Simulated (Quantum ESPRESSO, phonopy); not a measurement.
# ZrO2: pressure against volume, fitted and tested on a withheld row

The database entry behind the starting cell differs from later determinations by our own check (about 0.5 % short), so it need not match the best structure at ambient conditions.

System: ZrO2, 1 Zr and 2 O in the cell, space group Fm-3m. From the study “Grüneisen parameters and expansion of ZrO2 (Fm-3m)”.

Method: DFT PBE+D3(BJ), scalar-relativistic, plane waves, GBRV ultrasoft pseudopotentials (Quantum ESPRESSO 7.5). Settings shared by all rows: cutoff 45 Ry. Imaginary modes appear at V/V0 = 0.97, 0.985, 1, 1.015, 1.03 and 1.05, so too few stable volumes remain for a free-energy fit. The supercell is small, so only a few wavevectors are exact.

Computed values, one withheld:

```tsv
volume (Å³/atom)	pressure (GPa)
10.648	7.94
10.812	3.81
10.977	-0.01
11.142	?
11.306	-6.81
11.526	-10.79
```

**Question.** Fit the rows given and predict the pressure at volume = 11.142 Å³/atom.

**Law.** The bulk modulus is B = −dP/d ln V, and it changes with volume, so the pressure is fitted as a parabola in u = ln(V/11.142). In symbols, P = c0 + c1 u + c2 u², with pressure in GPa.

**Fit.** Least squares on 5 rows gives c0 = -3.5622, c1 = -230.388 and c2 = 508.628.

```tsv
volume (Å³/atom)	u	computed	fit	computed − fit
10.648	-0.04535	7.94	7.932	0.008
10.812	-0.030065	3.81	3.824	-0.014
10.977	-0.01492	-0.01	-0.012	0.002
11.306	0.014612	-6.81	-6.820	0.010
11.526	0.033884	-10.79	-10.785	-0.005
```

At V = 11.142, where u = 0, the slope gives B = −dP/d ln V = 230 GPa. The fit crosses zero pressure at u = -0.015, V = 10.98 Å³/atom.

**Prediction.** At volume = 11.142 Å³/atom, u = 0, so the law predicts -3.562 GPa. The computed value is -3.54 GPa, 0.022 above the prediction (0.6 % of it). The row lies between fitted rows, so this is an interpolation. The miss is 2.5 times the rms residual of the fit, 0.009.

Wall times in the study that this comes from, which may hold more runs than are used here (PBE+D3(BJ), ZrO2, cutoff 45 Ry), on shared hosts:

| program | run | atoms | k-mesh | supercell | hardware | runs | wall time |
| --- | --- | --- | --- | --- | --- | --- | --- |
| Quantum ESPRESSO's pw.x | SCF | 3 | 6×6×6 | – | 8 MPI ranks of Arm Neoverse V2 | 1 | 1.7 s |
| Quantum ESPRESSO's pw.x | cell relaxation | 3 | 8×8×8 | – | 8 MPI ranks of Arm Neoverse V2 | 1 | 8.5 s |
| Quantum ESPRESSO's pw.x | SCF | 3 | 8×8×8 | – | 8 MPI ranks of Arm Neoverse V2 | 6 | 2.9 to 3.6 s each |
| Quantum ESPRESSO's d3hess.x | Hessian of the dispersion term | 3 | 8×8×8 | – | 1 thread of Arm Neoverse V2 | 6 | 2.5 to 2.9 s each |
| Quantum ESPRESSO's ph.x | phonons by linear response | 3 | 8×8×8 | – | 8 MPI ranks of Arm Neoverse V2 | 6 | 46 to 53 s each |
| Quantum ESPRESSO's pw.x | SCF | 24 in the unit cell | 3×3×3 | 2×2×2 | 4 MPI ranks of Arm Neoverse V2 | 7 | 1.7 to 2.4 min each |

Each time is that of one step. Some steps read the files of earlier runs, which need not all be listed here.

[Logs are printed without paths, hosts, clocks, repeated set-up lines and the standing remarks that a program may print on its own settings, such as how far it seeks lower states.]

[Hosts, paths, dates, database ids (printed as entryN), source tags and the programs' standing remarks are cut or masked in the printed files.]

[A step with changed settings may run another functional than the one named; its input shows which.]
